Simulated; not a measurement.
# Cost against accuracy in the optics of SiSeS (model structure)

Settings are changed, step by step, from a base run on SiSeS (model structure). The cell was made here by substitution or stacking, whether or not such a phase is known.

Program: an electronic-structure code. Level of theory: DFT, PBE, plane-wave PAW, default files, scalar-relativistic, independent-particle optical response without local fields. Results are calculated unless marked as measured.

## (1) The starting structure

The cell holds 3 atoms: 1 Se, 1 S and 1 Si. Its edges and angles: a = 3.500 Å, b = 3.500 Å, c = 29.450 Å, α = 90.0°, β = 90.0°, γ = 120.0°. All Sn replaced by Si in a single layer of SnSeS. Vacuum lies along c. The height across the vacuum is the one that the program set for its solve, not the one typed.

## (2) Relaxation

Spectra hang on bond lengths, so the cell is first brought to its minimum.

This step: DFT, PBE, plane-wave PAW, default files, scalar-relativistic, relaxation.

input.yaml

```yaml
crystal:
  lattice:
    - [3.49988098, 0.0, 0.0]
    - [-1.7499405, 3.03098584, 0.0]
    - [0.0, 0.0, 19.0352208]
  atoms:
    - { symbol: Se, position: [0.0, 0.0, 0.57420692] }
    - { symbol: S, position: [0.66666667, 0.33333333, 0.42579308] }
    - { symbol: Si, position: [0.33333333, 0.66666667, 0.49643117] }
  periodic: [true, true, false]
kpoints:
  mp_grid: { grid: [9, 9, 1] }
scf:
  occupations: { method: fermi_dirac, width: 0.05 }
hamiltonian:
  xc: pbe
  pseudopotentials: { kind: paw }
output:
  forces: true
  stress: true
relax:
  f_tol: 0.02
  max_steps: 50
  cell: {}
```

Command:

```
$ dft run input.yaml --threads 4 --pin off --max-ram 8192MiB --backend cpu --events-out ev --progress --plain --runs-dir out
```

Numbers of over 12 decimals in the logs are rounded to 6 here.

What it wrote:

```text
[...]
F+E_penalty+E_count = -7008.19676769 eV   max|allowed force component| = 1.846e-3 eV/Å   (the final SCF, on the basis selected at the relaxed cell)
  cell:  # Å, volume = 295.9736 Å³
    - [3.406569, 5.619572236086427e-9, 0]
    - [-1.703284, 2.950175, 0]
    - [0, 0, 29.450180]
  atoms:
    - { symbol: Se, position: [0, 0, 0.370105] }
    - { symbol: S, position: [0.666667, 0.333333, 0.276436] }
    - { symbol: Si, position: [0.333333, 0.666667, 0.320682] }
[key lines of the parts left out:]
SCF converged after 8 iterations
Free energy (F): -7008.196768 eV
Fermi energy:    -5.451633 eV
P = ½ c Tr σ = -0.0094 N/m
```

Run time: 17 s. Hardware: 4 threads of Intel Xeon Platinum 8259CL at 2.50GHz (Skylake/Cascade Lake), shared host; peak memory 0.62 GiB.

With the open boundary the program solves in a cell lengthened to 29.5 Å along the normal; volumes below are of that cell.

Relaxation path:

| step | energy less that of the first step (eV) | largest force component (eV/Å) | volume (Å³) |
| --- | --- | --- | --- |
| 1 | 0.0000 | 0.7089 | 312.41 |
| 2 | -0.0776 | 0.2537 | 303.28 |
| 3 | -0.0887 | 0.0702 | 292.70 |
| 4 | -0.0911 | 0.1168 | 296.05 |
| 5 | -0.0914 | 0.0021 | 295.97 |
| 6* | -0.0912 | 0.0018 | 295.97 |

Relaxation steps marked * repeat the geometry before them on a plane-wave basis chosen anew for their cell, so energy and pressure can jump there.

Forces are held to the 6 operations that the run works with; a distortion that breaks them can't arise in this run.

```
cell as run  before  after  change
      a (Å)   3.500  3.407  -2.7 %
      b (Å)   3.500  3.407  -2.7 %
```

The atoms that moved most (Å, along periodic axes as changes of fractional coordinates times the final cell, across vacuum about the mean position):

```csv
atom,dx,dy,dz,length
S2,0.000,0.000,0.036,0.036
Se1,0.000,0.000,-0.030,0.030
Si3,0.000,0.000,-0.006,0.006
```

Final coordinates:

```cif
data_structure
_symmetry_space_group_name_H-M 'P 1'
_symmetry_Int_Tables_number 1
_cell_length_a 3.4066
_cell_length_b 3.4066
_cell_length_c 29.4502
_cell_angle_alpha 90.000
_cell_angle_beta 90.000
_cell_angle_gamma 120.000
_cell_volume 295.97
loop_
_atom_site_label
_atom_site_type_symbol
_atom_site_fract_x
_atom_site_fract_y
_atom_site_fract_z
_atom_site_occupancy
Se1 Se 0.00000 0.00000 0.37011 1
S2 S 0.66667 0.33333 0.27644 1
Si3 Si 0.33333 0.66667 0.32068 1
```

The relaxation ends with a largest force component of 0.0018 eV/Å.

## (3) Spectrum

The spectrum is a sum over vertical transitions between filled and empty bands at the fixed density, so many empty bands are needed.

This step: DFT, PBE, plane-wave PAW, default files, scalar-relativistic, independent-particle optical response without local fields.

input.yaml

```yaml
crystal:
  lattice:
    - [3.4065687497, 5.6e-09, 0.0]
    - [-1.7032843797, 2.9501750741, 0.0]
    - [0.0, 0.0, 29.4501804284]
  atoms:
    - { symbol: Se, position: [0.0, 0.0, 0.3701054386] }
    - { symbol: S, position: [0.6666666667, 0.3333333333, 0.2764358122] }
    - { symbol: Si, position: [0.3333333333, 0.6666666667, 0.3206819484] }
  periodic: [true, true, false]
kpoints:
  mp_grid: { grid: [9, 9, 1] }
scf:
  occupations: { method: fixed }
hamiltonian:
  xc: pbe
  pseudopotentials: { kind: paw }
output:
  optics:
    e_range: [0, 15]
    de: 0.05
    sigma: 0.1
    nscf_kmesh: { grid: [18, 18, 1] }
    bands: { spectra_wanted_up_to: 15 }
```

What it wrote:

```text
[...]
Crystal: 3 atoms, lattice volume = 295.974 Å³
Basis set: ecut = 420 eV, 5799 PW (Γ)
Bands: 17, of which v1, the nominal top of the filled ones, is band 13 counted from 1 (12 counted from 0)
[...]
k-points: 12 of 81 (time reversal used)
[...]
SCF 1 converged in 11 iterations: F = -7008.196822 eV  dr2 = 8.12e-13
[...]
SCF converged after 11 iterations
Free energy (F): -7008.196822 eV
[...]
Fermi energy:    -5.838856 eV
[...]
(head of the table of spectra)
# eps_inf(xx yy zz) = 2.874599 2.874599 2.146289
# eps_inf_bands = all
# eps_inf_summed_bands(xx yy zz) = 2.869135 2.869135 2.140669
# eps_inf_completed(xx yy zz) = 2.874599 2.874599 2.146289
# k_sum = mesh_cells
# eps2_relative_error = 0.0004
# eps_inf_relative_error = 0.0040
# f_sum_n_eff(xx yy zz) = 14.570154 14.570154 14.522172 of n_electrons = 26.000000
# f_sum_n_eff_momentum_only(xx yy zz) = 17.119168 17.119168 17.034711
# n_bands = 64
# n_bands_set_by = photon_energy
# valid_up_to_ev = 21.469126
# evaluated_top_ev = 71.150000
# all_electron_strengths = true
# band_completion = completed
# lanczos_steps = 5
# wanted_up_to_ev = 15.000000
# change_inside_cells = 0.0001 (estimated)
```

Elapsed: 45 s, on 4 threads; peak memory 1.4 GiB; 2.9 min of CPU time.

This step gave:

```
static polarisability along x                         : 4.393 Å
onset (0.5 % absorbance, or the direct gap if higher) : 1.420 eV
strongest absorbance peak                             : 5.161 eV
peak absorbance                                       : 25.53 %
least direct gap on the mesh                          : 1.410 eV
bands summed                                          : 64
spectra valid up to                                   : 21.47 eV
program's estimate of the k-sum error in Im epsilon   : 0.04 %
electrons in the f-sum                                : 14.57
```

The absorbance of the free sheet, E ∥ x or y has structure finer than the step of the table below, so its rows give means over 0.5 eV, whole bins alone (the curve runs from 0 to 15 eV). Peaks (eV: height): 4.55: 22.8, 5.15: 25.5, 5.80: 24.2.

Absorbance of the free sheet, E ∥ x or y against photon energy; means over each step:

photon energy (eV), absorbance of the free sheet, E ∥ x or y (%) and a bar:
```
      1.0        0.0 
      1.5        0.6 #
      2.0        1.3 ##
      2.5        1.9 ###
      3.0        2.7 ####
      3.5        3.9 #####
      4.0       13.7 ###################
      4.5       20.2 ############################
      5.0       20.0 ############################
      5.5       19.6 ###########################
      6.0       21.8 ##############################
      6.5       18.8 ##########################
      7.0       16.7 #######################
      7.5       13.7 ###################
      8.0       13.0 ##################
      8.5       10.6 ###############
      9.0        8.4 ###########
      9.5        8.0 ###########
     10.0        5.9 ########
     10.5        4.5 ######
     11.0        4.5 ######
     11.5        4.0 #####
     12.0        4.4 ######
     12.5        4.6 ######
     13.0        4.0 #####
     13.5        3.6 #####
     14.0        3.7 #####
     14.5        3.4 #####
```

## (4) Line width, 0.2 eV

The broadening is typed; it stands in for lifetimes and for the finite mesh, and it sets peak heights.

input.yaml: that of step 3 with these lines changed.

```diff
@@ -21,3 +21,3 @@
     de: 0.05
-    sigma: 0.1
+    sigma: 0.2
     nscf_kmesh: { grid: [18, 18, 1] }
```

What it wrote:

```text
[...]
Crystal: 3 atoms, lattice volume = 295.974 Å³
Basis set: ecut = 420 eV, 5799 PW (Γ)
Bands: 17, of which v1, the nominal top of the filled ones, is band 13 counted from 1 (12 counted from 0)
[...]
k-points: 12 of 81 (time reversal used)
[...]
SCF 1 converged in 11 iterations: F = -7008.196822 eV  dr2 = 8.12e-13
[...]
SCF converged after 11 iterations
Free energy (F): -7008.196822 eV
[...]
Fermi energy:    -5.838856 eV
[...]
(head of the table of spectra)
# eps_inf(xx yy zz) = 2.876377 2.876377 2.146679
# eps_inf_bands = all
# eps_inf_summed_bands(xx yy zz) = 2.871014 2.871014 2.141167
# eps_inf_completed(xx yy zz) = 2.876377 2.876377 2.146679
# k_sum = mesh_cells
# eps2_relative_error = 0.0007
# eps_inf_relative_error = 0.0040
# f_sum_n_eff(xx yy zz) = 14.585838 14.585838 14.538772 of n_electrons = 26.000000
# f_sum_n_eff_momentum_only(xx yy zz) = 17.136930 17.136930 17.054605
# n_bands = 65
# n_bands_set_by = photon_energy
# valid_up_to_ev = 21.409191
# evaluated_top_ev = 71.750000
# all_electron_strengths = true
# band_completion = completed
# lanczos_steps = 5
# wanted_up_to_ev = 15.000000
# change_inside_cells = 0.0000 (estimated)
```

Run time: 47 s. Hardware: 4 threads; peak memory 1.4 GiB.

Numbers from this step:

```
static polarisability along x                         : 4.397 Å
onset (0.5 % absorbance, or the direct gap if higher) : 1.435 eV
strongest absorbance peak                             : 5.815 eV
peak absorbance                                       : 22.93 %
bands summed                                          : 65
spectra valid up to                                   : 21.41 eV
program's estimate of the k-sum error in Im epsilon   : 0.07 %
electrons in the f-sum                                : 14.59
```

The absorbance of the free sheet has structure finer than the step of the table below, so its rows give means over 0.5 eV, whole bins alone (the curve runs from 0 to 15 eV). Peaks (eV: height): base run 4.55: 22.8, 5.15: 25.5, 5.80: 24.2; line width, 0.2 eV 4.50: 20.9, 5.15: 22.2, 5.80: 22.9.

The runs together. Absorbance of the free sheet against photon energy; means over each step:

```csv
photon energy (eV),base run (%),"line width, 0.2 eV (%)"
0.5,0,0
1.0,6.0e-4,0.0142
1.5,0.630,0.605
2.0,1.27,1.27
2.5,1.94,1.95
3.0,2.65,2.73
3.5,3.88,4.14
4.0,13.7,13.5
4.5,20.2,20.0
5.0,20.0,19.9
5.5,19.6,20.3
6.0,21.8,21.7
6.5,18.8,18.8
7.0,16.7,16.6
7.5,13.7,13.9
8.0,13.0,13.0
8.5,10.6,10.6
9.0,8.35,8.41
9.5,7.96,7.91
10.0,5.89,5.94
10.5,4.47,4.52
11.0,4.52,4.48
11.5,3.98,4.06
12.0,4.45,4.42
12.5,4.56,4.53
13.0,3.96,3.98
13.5,3.57,3.61
14.0,3.75,3.72
14.5,3.44,3.41
```

The static polarisability hardly moves (4.393 to 4.397 Å), the least direct gap stays at 1.41 eV, the onset goes from 1.42 to 1.44 eV and the strongest peak, at 5.16 eV before, now lies at 5.81 eV (another peak of like height takes the lead), at about the same cost.

## (5) Scissors of 1.5 eV

The gap is opened by hand; the transitions move up and the static response falls.

input.yaml: that of step 4 with these lines changed.

```diff
@@ -21,3 +21,4 @@
     de: 0.05
-    sigma: 0.2
+    sigma: 0.1
+    scissors: 1.5
     nscf_kmesh: { grid: [18, 18, 1] }
```

What it wrote:

```text
[...]
Crystal: 3 atoms, lattice volume = 295.974 Å³
Basis set: ecut = 420 eV, 5799 PW (Γ)
Bands: 17, of which v1, the nominal top of the filled ones, is band 13 counted from 1 (12 counted from 0)
[...]
k-points: 12 of 81 (time reversal used)
[...]
SCF 1 converged in 11 iterations: F = -7008.196822 eV  dr2 = 8.12e-13
[...]
SCF converged after 11 iterations
Free energy (F): -7008.196822 eV
[...]
Fermi energy:    -5.838856 eV
[...]
(head of the table of spectra)
# eps_inf(xx yy zz) = 2.423175 2.423175 1.941292
# eps_inf_bands = all
# eps_inf_summed_bands(xx yy zz) = 2.416673 2.416673 1.934587
# eps_inf_completed(xx yy zz) = 2.423175 2.423175 1.941292
# k_sum = mesh_cells
# eps2_relative_error = 0.0004
# eps_inf_relative_error = 0.0039
# f_sum_n_eff(xx yy zz) = 14.381002 14.381002 14.332746 of n_electrons = 26.000000
# f_sum_n_eff_momentum_only(xx yy zz) = 16.922914 16.922914 16.833441
# n_bands = 55
# n_bands_set_by = photon_energy
# valid_up_to_ev = 20.783366
# evaluated_top_ev = 71.850000
# all_electron_strengths = true
# band_completion = completed
# lanczos_steps = 7
# wanted_up_to_ev = 15.000000
# change_inside_cells = 0.0002 (estimated)
```

It took 42 s on 4 threads; peak memory 1.4 GiB; 2.7 min of CPU time.

Numbers from this step:

- static polarisability along x: 3.335 Å
- onset (0.5 % absorbance, or the direct gap if higher): 2.910 eV
- strongest absorbance peak: 6.660 eV
- peak absorbance: 30.25 %
- least direct gap on the mesh: 2.910 eV
- bands summed: 55
- spectra valid up to: 20.78 eV
- program's estimate of the k-sum error in Im epsilon: 0.04 %
- electrons in the f-sum: 14.38

The absorbance of the free sheet has structure finer than the step of the table below, so its rows give means over 0.5 eV, whole bins alone (the curve runs from 0 to 15 eV). Peaks (eV: height): base run 4.55: 22.8, 5.15: 25.5, 5.80: 24.2; scissors of 1.5 eV 4.95: 7.59, 6.05: 27.9, 6.65: 30.2, 7.30: 28.3.

The runs together. Absorbance of the free sheet against photon energy; means over each step:

```csv
photon energy (eV),base run (%),scissors of 1.5 eV (%)
1.0,6.0e-4,0
1.5,0.630,0
2.0,1.27,0
2.5,1.94,0.00133
3.0,2.65,1.22
3.5,3.88,2.19
4.0,13.7,3.05
4.5,20.2,3.91
5.0,20.0,5.43
5.5,19.6,17.4
6.0,21.8,24.9
6.5,18.8,24.3
7.0,16.7,23.5
7.5,13.7,25.6
8.0,13.0,22.0
8.5,10.6,19.4
9.0,8.35,16.0
9.5,7.96,15.0
10.0,5.89,12.2
10.5,4.47,9.58
11.0,4.52,9.09
11.5,3.98,6.70
12.0,4.45,5.07
12.5,4.56,5.10
13.0,3.96,4.48
13.5,3.57,4.97
14.0,3.75,5.08
14.5,3.44,4.39
```

The static polarisability goes from 4.39 to 3.34 Å, the least direct gap goes from 1.41 to 2.91 eV, the onset goes from 1.42 to 2.91 eV and the strongest peak goes from 5.16 to 6.66 eV, at about the same cost.

## (6) Cost and result

Times are for 4 threads of Intel Xeon Platinum 8259CL at 2.50GHz (Skylake/Cascade Lake), shared host. The runs compared:

```
no.                 run  least direct gap on the mesh (eV)  onset (0.5 % absorbance, or the direct gap if higher) (eV)  static polarisability along x (Å)  strongest absorbance peak (eV)  time  memory (GiB)
  1            spectrum                              1.410                                                       1.420                              4.393                           5.161  45 s           1.4
  2  line width, 0.2 eV                              1.410                                                       1.435                              4.397                           5.815  47 s           1.4
  3  scissors of 1.5 eV                              2.910                                                       2.910                              3.335                           6.660  42 s           1.4
```

## (7) What came out

```json
{
  "static polarisability along x": "4.39 Å",
  "onset (0.5 % absorbance, or the direct gap if higher)": "1.42 eV",
  "strongest absorbance peak": "5.16 eV",
  "peak absorbance": "25.5 %"
}
```

The static polarisability moves most in “scissors of 1.5 eV” (-24 %). It changes by under 1 % in “line width, 0.2 eV”. In the base run the highest peak of the absorbance is 25.5 % of normally incident light, at 5.16 eV (E ∥ x, up to 15 eV). Across the runs of step 6 the least direct gap on the mesh runs from 1.41 eV (spectrum) to 2.91 eV (scissors of 1.5 eV). Excitons and phonon-assisted transitions are missing, and so are local fields; PBE gaps are as a rule too small, which pulls the onset down and the polarisability up. In the base run ε includes the program's bounded estimate of what the bands above those summed add. In the base run the cell is 29.5 Å high, and the in-plane polarisability is (ε − 1) times that height over 4π; a run in another cell uses its own height.

[Logs are printed without paths, hosts, clocks, repeated set-up lines and the standing remarks that a program may print on its own settings, such as how far it seeks lower states.]

[Hosts, paths, dates, database ids (printed as entryN), source tags and the programs' standing remarks are cut or masked in the printed files.]
